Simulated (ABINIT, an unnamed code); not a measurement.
# TlCl (Fm-3m): from the cell to the phonon bands, part 2 of 4

How does TlCl (Fm-3m) vibrate, and is this structure a minimum?

ABINIT 10.8.3; DFT LDA, scalar-relativistic, plane waves, HGH norm-conserving pseudopotentials.

So far. Step 3 (Relaxation): The volume changes by -14.6 % in this run and stands -14.6 % from the first cell. The relaxed cell has a = 6.109 Å (conventional setting).

## (6) Zone-centre response

The derivative of the wavefunctions by k comes first, since the response to a field is built on it; then the field and the displacements that symmetry doesn't supply are solved at q = 0.

It reads the wavefunctions written in step 4.

Contents of dfpt_gamma.abi:

```
ndtset 2

# common to the responses
getwfk_filepath "gso_WFK"
kptopt 2
nqpt 1
qpt 0.0 0.0 0.0
asr 0
chneut 0

# d/dk
rfelfd1 2
rfdir1 1 1 1
iscf1 -3
tolwfr1 1.0d-20

# displacements, field
rfphon2 1
rfatpol2 1 2
rfdir2 1 1 1
rfelfd2 3
getddk2 1
tolvrs2 1.0d-10
prtwf2 0
prtpot2 1

# basis, mesh and filling
ecut 24.0
ecutsm 0.5
ixc 7
ngkpt 6 6 6
nshiftk 1
shiftk 0.0 0.0 0.0
istwfk *1
occopt 1
nband 5
nstep 100
diemac 9.0
prtebands 0
prtgsr 0
useylm 1

# cell and atoms
acell 8.163190688 8.163190688 8.163190688
rprim 
    -0.7071067812 0.0 0.7071067812
    0.0 0.7071067812 0.7071067812
    -0.7071067812 0.7071067812 0.0
ntypat 2
znucl 81 17
natom 2
typat 1 2
xred 
    0.0 0.0 0.0
    0.5 0.5 0.5
pp_dirpath "./pseudo"
pseudos "Tl.hgh, Cl.hgh"
```

The run is started by

```console
$ OMP_NUM_THREADS=1 mpirun -n 2 abinit dfpt_gamma.abi > dfpt_gamma.log
```

Numbers of over 12 decimals in the logs are rounded to 6 here.

dfpt_gamma.abo, the main output file:

```text
[banners, grids, parts of the stress and lines that vanish by symmetry left out]
- input  file    -> dfpt_gamma.abi
- output file    -> dfpt_gamma.abo
- root for input  files -> dfpt_gammai
[...]
DATASET    1 : space group Fm -3 m (#225); Bravais cF (face-center cubic)
[...]
nfft =       64000          nkpt =         112
[...]
DATASET    2 : space group Fm -3 m (#225); Bravais cF (face-center cubic)
[...]
nfft =       64000          nkpt =         112
[...]
== DATASET  1 ==================================================================
[...]
cutoff_energies: {ecut:  24.0, pawecutdg:  -1.0, }
[...]
Exchange-correlation functional for the present dataset will be:
  LDA: Perdew-Wang 92 LSD fit to Ceperley-Alder data - ixc=7
[...]
- 17.00000   7.00000     10605                znucl, zion, pspdat
[...]
Perturbation : derivative vs k along direction   1
[...]
-ETOT  1  -9.349755     -9.350E+00 1.041E+00 0.000E+00
 ETOT  2  -9.362714     -1.296E-02 4.648E-03 0.000E+00
 ETOT  3  -9.362796     -8.172E-05 1.772E-04 0.000E+00
 ETOT  4  -9.362797     -1.473E-06 1.592E-06 0.000E+00
 ETOT  5  -9.362798     -3.716E-08 1.394E-07 0.000E+00
[...]
At SCF step   14   max residual=  9.99E-21 < tolwfr=  1.00E-20 =>converged.
[...]
Perturbation : derivative vs k along direction   2
[...]
-ETOT  1  -9.349755     -9.350E+00 1.041E+00 0.000E+00
[...]
At SCF step   14   max residual=  9.99E-21 < tolwfr=  1.00E-20 =>converged.
[...]
Perturbation : derivative vs k along direction   3
[...]
-ETOT  1  -9.349755     -9.350E+00 1.041E+00 0.000E+00
[...]
At SCF step   14   max residual=  9.99E-21 < tolwfr=  1.00E-20 =>converged.
[...]
1        1       2.5437035692   -0.0000000000
     1        2      -1.2718517846   -0.0000000000
     1        3      -1.2718517846    0.0000000000
     2        1      -1.2718517846   -0.0000000000
     2        2       2.5437035692    0.0000000000
     2        3       1.2718517846    0.0000000000
     3        1      -1.2718517846    0.0000000000
     3        2       1.2718517846    0.0000000000
     3        3       2.5437035692   -0.0000000000
[...]
== DATASET  2 ==================================================================
[...]
cutoff_energies: {ecut:  24.0, pawecutdg:  -1.0, }
[...]
Exchange-correlation functional for the present dataset will be:
  LDA: Perdew-Wang 92 LSD fit to Ceperley-Alder data - ixc=7
[...]
Perturbation : displacement of atom   1   along direction   1
[...]
-ETOT  1   2.468169     -2.901E+01 1.069E+00 7.944E+03
[...]
At SCF step    9       vres2   =  9.53E-12 < tolvrs=  1.00E-10 =>converged.
[...]
Perturbation : displacement of atom   2   along direction   1
[...]
-ETOT  1   345.28874091982     -4.162E+02 7.385E+00 9.550E+05
[...]
At SCF step   10       vres2   =  2.92E-12 < tolvrs=  1.00E-10 =>converged.
[...]
Perturbation : homogeneous electric field along direction   1
[...]
-ETOT  1  -127.01161334697     -1.270E+02 1.608E+01 1.482E+04
[...]
ETOT  9  -132.62522130203     -2.726E-11 4.152E-11 1.922E-10
 ETOT 10  -132.62522130203     -2.842E-13 1.776E-12 1.848E-11
 At SCF step   10       vres2   =  1.85E-11 < tolvrs=  1.00E-10 =>converged.
[...]
Dielectric tensor, in cartesian coordinates,
[...]
1    4   1    4         5.8757344604        -0.0000000000
   1    4   2    4         0.0000000000        -0.0000000000
   1    4   3    4         0.0000000000        -0.0000000000
   2    4   1    4         0.0000000000        -0.0000000000
   2    4   2    4         5.8757344604        -0.0000000000
   2    4   3    4        -0.0000000000        -0.0000000000
   3    4   1    4         0.0000000000        -0.0000000000
   3    4   2    4        -0.0000000000        -0.0000000000
   3    4   3    4         5.8757344604        -0.0000000000
  Effective charges, in cartesian coordinates,
[...]
1    1   1    4         1.9643636389         0.0000000000
   2    1   1    4        -0.0000000000         0.0000000000
   3    1   1    4         0.0000000000         0.0000000000
   1    2   1    4        -1.9884767866         0.0000000000
   2    2   1    4         0.0000000000         0.0000000000
[...]
Effective charges, in cartesian coordinates,
[...]
2    4   1    2         0.0000000000         0.0000000000
   3    4   1    2        -0.0000000000         0.0000000000
   1    4   2    2         0.0000000000         0.0000000000
   2    4   2    2        -1.9884768830         0.0000000000
   3    4   2    2        -0.0000000000         0.0000000000
   1    4   3    2        -0.0000000000         0.0000000000
   2    4   3    2         0.0000000000         0.0000000000
   3    4   3    2        -1.9884768830         0.0000000000
  Phonon wavevector (reduced coordinates) :  0.00000  0.00000  0.00000
 Phonon energies in Hartree :
[...]
Phonon frequencies in cm-1    :
-  4.566954E+00  4.566954E+00  4.566954E+00  7.779470E+01  7.779470E+01
-  7.779470E+01
  Phonon at Gamma, with non-analyticity in the
[...]
Phonon energies in Hartree :
[...]
Phonon frequencies in cm-1    :
-  4.566954E+00  4.566954E+00  4.575666E+00  7.779470E+01  7.779470E+01
-  1.587835E+02
  Phonon at Gamma, with non-analyticity in the
[...]
Phonon energies in Hartree :
[...]
Phonon frequencies in cm-1    :
-  4.566954E+00  4.566954E+00  4.575666E+00  7.779470E+01  7.779470E+01
-  1.587835E+02
  Phonon at Gamma, with non-analyticity in the
[...]
Phonon energies in Hartree :
[...]
Phonon frequencies in cm-1    :
-  4.566954E+00  4.566954E+00  4.575666E+00  7.779470E+01  7.779470E+01
-  1.587835E+02
[...]
fcart2     0.0000000000E+00  0.0000000000E+00  0.0000000000E+00
           strten2     0.0000000000E+00  0.0000000000E+00  0.0000000000E+00
================================================================================
```

Read from the output:

```
miss of the charge sum rule                                       : 0.02411 e
largest acoustic frequency at the zone centre before the sum rule : 4.57 cm⁻¹
highest optical zone-centre mode (no LO-TO term)                  : 77.79 cm⁻¹
lowest optical zone-centre mode                                   : 77.79 cm⁻¹
mean high-frequency dielectric constant                           : 5.876
largest Born charge in size (third of the trace)                  : 1.988 e
```

Born charge (rows field, columns displacement), before the sum rule (e), principal values of the symmetric part by kind of site:

```tsv
atom	atoms with these values	low	middle	high	mean
Tl1	1	1.96	1.96	1.96	1.96
Cl2	1	-1.99	-1.99	-1.99	-1.99
```

In full for Cl2:

```
-1.99  0.00  0.00
 0.00 -1.99  0.00
 0.00  0.00 -1.99
```

High-frequency dielectric tensor:

```
5.88 0.00 0.00
0.00 5.88 0.00
0.00 0.00 5.88
```

The acoustic modes at Γ come out as far as 4.6 cm⁻¹ from zero, where they should vanish, a small numerical error; the Born charges miss their sum rule by 0.024 e, which is fair.

## (7) Linear response on the mesh

Linear response treats each wavevector of the 2×2×2 mesh in the unit cell; the first-order potentials are kept for the electron-phonon matrix elements.

Contents of dfpt_q.abi:

```
ndtset 2

# wavevectors
qpt1 0.5 0.0 0.0
qpt2 0.5 0.5 0.0

# displacements
getwfk_filepath "gso_WFK"
getwfq_filepath "gso_WFK"
kptopt 3
nqpt 1
rfphon 1
rfatpol 1 2
rfdir 1 1 1
tolvrs 1.0d-10
prtwf 0
prtpot 1

# basis, mesh and filling
ecut 24.0
ecutsm 0.5
ixc 7
ngkpt 6 6 6
nshiftk 1
shiftk 0.0 0.0 0.0
istwfk *1
occopt 1
nband 5
nstep 100
diemac 9.0
prtebands 0
prtgsr 0
useylm 1

# cell and atoms
acell 8.163190688 8.163190688 8.163190688
rprim 
    -0.7071067812 0.0 0.7071067812
    0.0 0.7071067812 0.7071067812
    -0.7071067812 0.7071067812 0.0
ntypat 2
znucl 81 17
natom 2
typat 1 2
xred 
    0.0 0.0 0.0
    0.5 0.5 0.5
pp_dirpath "./pseudo"
pseudos "Tl.hgh, Cl.hgh"
```

The run is started by

```console
$ OMP_NUM_THREADS=1 mpirun -n 2 abinit dfpt_q.abi > dfpt_q.log
```

dfpt_q.abo, the main output file:

```text
[banners, grids, parts of the stress and lines that vanish by symmetry left out]
- input  file    -> dfpt_q.abi
- output file    -> dfpt_q.abo
- root for input  files -> dfpt_qi
[...]
DATASET    1 : space group Fm -3 m (#225); Bravais cF (face-center cubic)
[...]
nfft =       64000          nkpt =         216
[...]
DATASET    2 : space group Fm -3 m (#225); Bravais cF (face-center cubic)
[...]
nfft =       64000          nkpt =         216
[...]
== DATASET  1 ==================================================================
[...]
cutoff_energies: {ecut:  24.0, pawecutdg:  -1.0, }
[...]
Exchange-correlation functional for the present dataset will be:
  LDA: Perdew-Wang 92 LSD fit to Ceperley-Alder data - ixc=7
[...]
Perturbation : displacement of atom   1   along direction   1
[...]
-ETOT  1   59.324443886312      1.568E+01 1.728E-01 6.814E+05
 ETOT  2   7.947334     -5.138E+01 4.692E-02 1.624E+04
 ETOT  3   4.260052     -3.687E+00 9.450E-03 1.853E+04
 ETOT  4   2.007883     -2.252E+00 2.311E-03 1.103E+02
 ETOT  5   2.000717     -7.166E-03 2.310E-05 1.175E+00
[...]
At SCF step   11       vres2   =  1.55E-11 < tolvrs=  1.00E-10 =>converged.
[...]
Perturbation : displacement of atom   1   along direction   2
[...]
-ETOT  1   2.328833     -3.004E+01 1.827E-01 7.874E+03
[...]
At SCF step   10       vres2   =  2.85E-12 < tolvrs=  1.00E-10 =>converged.
[...]
Perturbation : displacement of atom   2   along direction   1
[...]
-ETOT  1   1159.8595905750      3.321E+02 6.186E+00 1.066E+07
[...]
At SCF step   12       vres2   =  7.21E-12 < tolvrs=  1.00E-10 =>converged.
[...]
Perturbation : displacement of atom   2   along direction   2
[...]
-ETOT  1   367.11227710893     -3.993E+02 4.857E+00 1.084E+06
[...]
At SCF step   10       vres2   =  3.60E-11 < tolvrs=  1.00E-10 =>converged.
[...]
Phonon wavevector (reduced coordinates) :  0.50000  0.00000  0.00000
 Phonon energies in Hartree :
[...]
Phonon frequencies in cm-1    :
-  3.492670E+01  3.492670E+01  7.219630E+01  1.247312E+02  1.247312E+02
-  1.608442E+02
[...]
== DATASET  2 ==================================================================
[...]
cutoff_energies: {ecut:  24.0, pawecutdg:  -1.0, }
[...]
Exchange-correlation functional for the present dataset will be:
  LDA: Perdew-Wang 92 LSD fit to Ceperley-Alder data - ixc=7
[...]
Perturbation : displacement of atom   1   along direction   1
[...]
-ETOT  1   33.583532845636     -6.111E+00 6.440E-01 2.686E+05
[...]
At SCF step   11       vres2   =  3.57E-12 < tolvrs=  1.00E-10 =>converged.
[...]
Perturbation : displacement of atom   2   along direction   1
[...]
-ETOT  1   839.90759096582      3.364E+01 6.168E+00 5.269E+06
[...]
ETOT 10  4.24921700159757E-02 -3.902E-10 7.612E-12 1.168E-08
 ETOT 11  4.24921700284813E-02  1.239E-11 4.932E-13 3.973E-11
 At SCF step   11       vres2   =  3.97E-11 < tolvrs=  1.00E-10 =>converged.
[...]
Phonon wavevector (reduced coordinates) :  0.50000  0.50000  0.00000
 Phonon energies in Hartree :
[...]
Phonon frequencies in cm-1    :
- -4.616364E+01  1.144119E+01  1.144119E+01  5.293674E+01  6.318431E+01
-  6.318431E+01
[...]
strten1     0.0000000000E+00  0.0000000000E+00  0.0000000000E+00
           strten2     0.0000000000E+00  0.0000000000E+00  0.0000000000E+00
================================================================================
```

This step gave:

| Quantity | Value |
| --- | --- |
| lowest mode on the q mesh (acoustic ones at the zone centre apart) | -46.16 cm⁻¹ |

Frequencies (cm⁻¹) before the sum rule at the irreducible wavevectors but Γ, which is solved apart; negative means imaginary. Frequencies by wavevector:

```tsv
q (fractions)	star	mode 1	mode 2	mode 3	mode 4	mode 5	mode 6
0.5 0 0	4	34.93	34.93	72.2	124.7	124.7	160.8
0.5 0.5 0	3	-46.16	11.44	11.44	52.94	63.18	63.18
```

## (8) Interpolated phonon bands

anaddb transforms the dynamical matrices to force constants, with the dipole-dipole part treated apart, and back along the path; points of the mesh come back as solved, but for the sum rule and, in polar crystals, the LO-TO term at Γ; the rest is interpolation.

Contents of anaddb.abi:

```
ddb_filepath "all_DDB"
output_file "anaddb.abo"
outdata_prefix "anaddb"
ifcflag 1
ngqpt 2 2 2
nqshft 1
q1shft 0.0 0.0 0.0
asr 1
chneut 1
dipdip 1
dipquad 0
quadquad 0
enunit 0
eivec 0
nph1l 62
qph1l 
    0.0 5.0d-06 5.0d-06 1.0
    0.0 0.05 0.05 1.0
    0.0 0.1 0.1 1.0
    0.0 0.15 0.15 1.0
    0.0 0.2 0.2 1.0
    0.0 0.25 0.25 1.0
    0.0 0.3 0.3 1.0
    0.0 0.35 0.35 1.0
    0.0 0.4 0.4 1.0
    0.0 0.45 0.45 1.0
    0.0 0.5 0.5 1.0
    0.0 0.5125 0.4875 1.0
    0.0 0.525 0.475 1.0
    0.0 0.5375 0.4625 1.0
    0.0 0.55 0.45 1.0
    0.0 0.5625 0.4375 1.0
    0.0 0.575 0.425 1.0
    0.0 0.5875 0.4125 1.0
    0.0 0.6 0.4 1.0
    0.0 0.6125 0.3875 1.0
    0.0 0.625 0.375 1.0
    -0.375 0.375 0.0 1.0
    -0.3375 0.3375 0.0 1.0
    -0.3 0.3 0.0 1.0
    -0.2625 0.2625 0.0 1.0
    -0.225 0.225 0.0 1.0
    -0.1875 0.1875 0.0 1.0
    -0.15 0.15 0.0 1.0
    -0.1125 0.1125 0.0 1.0
    -0.075 0.075 0.0 1.0
    -0.0375 0.0375 0.0 1.0
    0.0 5.0d-06 0.0 1.0
    0.0 0.05 0.0 1.0
    0.0 0.1 0.0 1.0
    0.0 0.15 0.0 1.0
    0.0 0.2 0.0 1.0
    0.0 0.25 0.0 1.0
    0.0 0.3 0.0 1.0
    0.0 0.35 0.0 1.0
    0.0 0.4 0.0 1.0
    0.0 0.45 0.0 1.0
    0.0 0.5 0.0 1.0
    -0.025 0.5 0.025 1.0
    -0.05 0.5 0.05 1.0
    -0.075 0.5 0.075 1.0
    -0.1 0.5 0.1 1.0
    -0.125 0.5 0.125 1.0
    -0.15 0.5 0.15 1.0
    -0.175 0.5 0.175 1.0
    -0.2 0.5 0.2 1.0
    -0.225 0.5 0.225 1.0
    -0.25 0.5 0.25 1.0
    -0.225 0.5 0.275 1.0
    -0.2 0.5 0.3 1.0
    -0.175 0.5 0.325 1.0
    -0.15 0.5 0.35 1.0
    -0.125 0.5 0.375 1.0
    -0.1 0.5 0.4 1.0
    -0.075 0.5 0.425 1.0
    -0.05 0.5 0.45 1.0
    -0.025 0.5 0.475 1.0
    0.0 0.5 0.5 1.0
```

Contents of mrgddb.in:

```
all_DDB
merged
3
dfpt_gammao_DS2_DDB
dfpt_qo_DS1_DDB
dfpt_qo_DS2_DDB
```

The run is started by

```console
$ mrgddb < mrgddb.in > mrgddb.log
$ OMP_NUM_THREADS=1 anaddb anaddb.abi > anaddb.log
```

anaddb.abo, the main output file:

```text
[banners, grids, parts of the stress and lines that vanish by symmetry left out]
-outvars_anaddb: echo values of input variables ----------------------

 Flags :
[...]
Dielectric Tensor and Effective Charges
[...]
Effective charge tensors after
[...]
Phonon wavevector (reduced coordinates) :  0.00000  0.00001  0.00001
 Phonon energies in Hartree :
[...]
Phonon frequencies in cm-1    :
-  0.000000E+00  0.000000E+00  0.000000E+00  7.699874E+01  7.699874E+01
-  1.578770E+02
[...]
Phonon wavevector (reduced coordinates) :  0.00000  0.05000  0.05000
 Phonon energies in Hartree :
[...]
Phonon frequencies in cm-1    :
-  9.786239E+00  9.786239E+00  1.279921E+01  7.935332E+01  7.935332E+01
-  1.571288E+02
[...]
Phonon wavevector (reduced coordinates) :  0.00000  0.10000  0.10000
 Phonon energies in Hartree :
[...]
Phonon frequencies in cm-1    :
-  1.798103E+01  1.798103E+01  2.453123E+01  8.526628E+01  8.526628E+01
-  1.545763E+02
[...]
Phonon wavevector (reduced coordinates) :  0.00000  0.15000  0.15000
 Phonon energies in Hartree :
[...]
Phonon frequencies in cm-1    :
-  2.403516E+01  2.403516E+01  3.438511E+01  9.195520E+01  9.195520E+01
-  1.493802E+02
[...]
Phonon wavevector (reduced coordinates) :  0.00000  0.20000  0.20000
 Phonon energies in Hartree :
[...]
Phonon frequencies in cm-1    :
-  2.808635E+01  2.808635E+01  4.194541E+01  9.649837E+01  9.649837E+01
-  1.404008E+02
  Phonon wavevector (reduced coordinates) :  0.00000  0.25000  0.25000
 Phonon energies in Hartree :
[...]
Phonon frequencies in cm-1    :
-  3.031473E+01  3.031473E+01  4.718578E+01  9.691117E+01  9.691117E+01
-  1.264975E+02
  Phonon wavevector (reduced coordinates) :  0.00000  0.30000  0.30000
 Phonon energies in Hartree :
[...]
Phonon frequencies in cm-1    :
-  3.072769E+01  3.072769E+01  5.037258E+01  9.248504E+01  9.248504E+01
-  1.067532E+02
  Phonon wavevector (reduced coordinates) :  0.00000  0.35000  0.35000
 Phonon energies in Hartree :
[...]
Phonon frequencies in cm-1    :
-  2.904489E+01  2.904489E+01  5.192306E+01  8.038461E+01  8.392251E+01
-  8.392251E+01
  Phonon wavevector (reduced coordinates) :  0.00000  0.40000  0.40000
 Phonon energies in Hartree :
[...]
Phonon frequencies in cm-1    :
-  2.444947E+01  2.444947E+01  4.386622E+01  5.323729E+01  7.360649E+01
-  7.360649E+01
  Phonon wavevector (reduced coordinates) :  0.00000  0.45000  0.45000
 Phonon energies in Hartree :
[...]
Phonon frequencies in cm-1    :
- -3.384974E+01  1.609209E+01  1.609209E+01  5.287353E+01  6.541618E+01
-  6.541618E+01
  Phonon wavevector (reduced coordinates) :  0.00000  0.50000  0.50000
 Phonon energies in Hartree :
[...]
Phonon frequencies in cm-1    :
- -4.757844E+01  8.982726E+00  8.982726E+00  5.282857E+01  6.243718E+01
-  6.243718E+01
  Phonon wavevector (reduced coordinates) :  0.00000  0.51250  0.48750
 Phonon energies in Hartree :
[...]
Phonon frequencies in cm-1    :
- -4.689894E+01  9.845262E+00  1.109312E+01  5.289462E+01  6.263991E+01
-  6.279302E+01
  Phonon wavevector (reduced coordinates) :  0.00000  0.52500  0.47500
 Phonon energies in Hartree :
[...]
Phonon frequencies in cm-1    :
- -4.482661E+01  1.199227E+01  1.569679E+01  5.310228E+01  6.325111E+01
-  6.386483E+01
  Phonon wavevector (reduced coordinates) :  0.00000  0.53750  0.46250
 Phonon energies in Hartree :
[...]
Phonon frequencies in cm-1    :
- -4.124640E+01  1.470149E+01  2.097042E+01  5.348265E+01  6.427744E+01
-  6.566213E+01
[...]
-  3.492682E+01  3.492682E+01  7.219635E+01  1.241523E+02  1.241523E+02
-  1.603957E+02
  Phonon wavevector (reduced coordinates) : -0.02500  0.50000  0.02500
 Phonon energies in Hartree :
[...]
Phonon frequencies in cm-1    :
-  3.482529E+01  3.519403E+01  7.177354E+01  1.231970E+02  1.231984E+02
-  1.590014E+02
  Phonon wavevector (reduced coordinates) : -0.05000  0.50000  0.05000
 Phonon energies in Hartree :
[...]
Phonon frequencies in cm-1    :
-  3.453970E+01  3.593714E+01  7.052400E+01  1.203772E+02  1.203819E+02
-  1.548981E+02
  Phonon wavevector (reduced coordinates) : -0.07500  0.50000  0.07500
 Phonon energies in Hartree :
[...]
Phonon frequencies in cm-1    :
-  3.412600E+01  3.699570E+01  6.849966E+01  1.158192E+02  1.158615E+02
-  1.483260E+02
  Phonon wavevector (reduced coordinates) : -0.10000  0.50000  0.10000
 Phonon energies in Hartree :
[...]
Phonon frequencies in cm-1    :
-  3.367369E+01  3.814103E+01  6.577183E+01  1.097724E+02  1.099020E+02
-  1.396947E+02
  Phonon wavevector (reduced coordinates) : -0.12500  0.50000  0.12500
 Phonon energies in Hartree :
[...]
Phonon frequencies in cm-1    :
-  3.329942E+01  3.910653E+01  6.241151E+01  1.026448E+02  1.028981E+02
-  1.296007E+02
  Phonon wavevector (reduced coordinates) : -0.15000  0.50000  0.15000
 Phonon energies in Hartree :
[...]
Phonon frequencies in cm-1    :
[...]
Phonon wavevector (reduced coordinates) : -0.02500  0.50000  0.47500
 Phonon energies in Hartree :
[...]
Phonon frequencies in cm-1    :
- -4.621908E+01  1.090135E+01  1.257586E+01  5.296160E+01  6.293808E+01
-  6.304944E+01
  Phonon wavevector (reduced coordinates) :  0.00000  0.50000  0.50000
 Phonon energies in Hartree :
[...]
Phonon frequencies in cm-1    :
- -4.757844E+01  8.982726E+00  8.982726E+00  5.282857E+01  6.243718E+01
-  6.243718E+01
-
```

Read from the output:

```
lowest frequency on the path : -47.58 cm⁻¹
```

Anaddb, dipole-dipole term. The phonon branches at the labelled points (cm⁻¹):

```tsv
point	branch 1	branch 2	branch 3	branch 4	branch 5	branch 6
Γ	0	0	0	77	77	158
halfway	30	30	47	97	97	126
X	-48	9	9	53	62	62
halfway	-28	20	31	55	68	71
U	28	37	48	72	81	95
jump to K	28	37	48	72	81	95
halfway	30	36	54	99	111	150
Γ	0	0	0	77	77	158
halfway	30	30	52	102	102	159
L	35	35	72	124	124	160
halfway	33	39	62	103	103	130
W	36	36	43	77	77	92
halfway	11	27	35	58	72	77
X	-48	9	9	53	62	62
```

The phonon branches as a text plot (rows in cm⁻¹):

```
    156 |***                     *******************
    147 |   *                  **                   *
    139 |    **              **                      *
    130 |      *                                      *
    121 |                   *                  *****   *
    113 |                  * ****            **     **  *
    104 |       *           **** *          *         *
     95 |   *****         * *   ****       *           * ***
     87 |  *     *       * *      ***     *             *   *
     78 |**      *      ***         ******               *****
     69 |         ***  ****                    *******      * *
     61 |            ** *   ****             **       **     * **
     52 |       ********  **    *           *           *     ***
     43 |    ***  **    ** ****  *         *          *******
     35 |   *   *      * ** ********      *  ******************
     26 |  ***** ***    ****   ******    ****                **
     17 |  *        * ***           **   *                     *
      9 | *          **              *  *                       *
      0 |*                            **
     -9 |
    -17 |
    -26 |              *                                      *
    -35 |           *
    -43 |            **                                        **
         Γ           X  U|K            Γ         L        W     X
```

The path dips to 48i cm⁻¹.

(Continued in part 3 of 4.)

[Host names and launcher messages were left out of these logs when they were recorded.]

[Logs are printed without paths, hosts, clocks, repeated set-up lines and the standing remarks that a program may print on its own settings, such as how far it seeks lower states.]

[Hosts, paths, dates, database ids (printed as entryN), source tags and the programs' standing remarks are cut or masked in the printed files.]
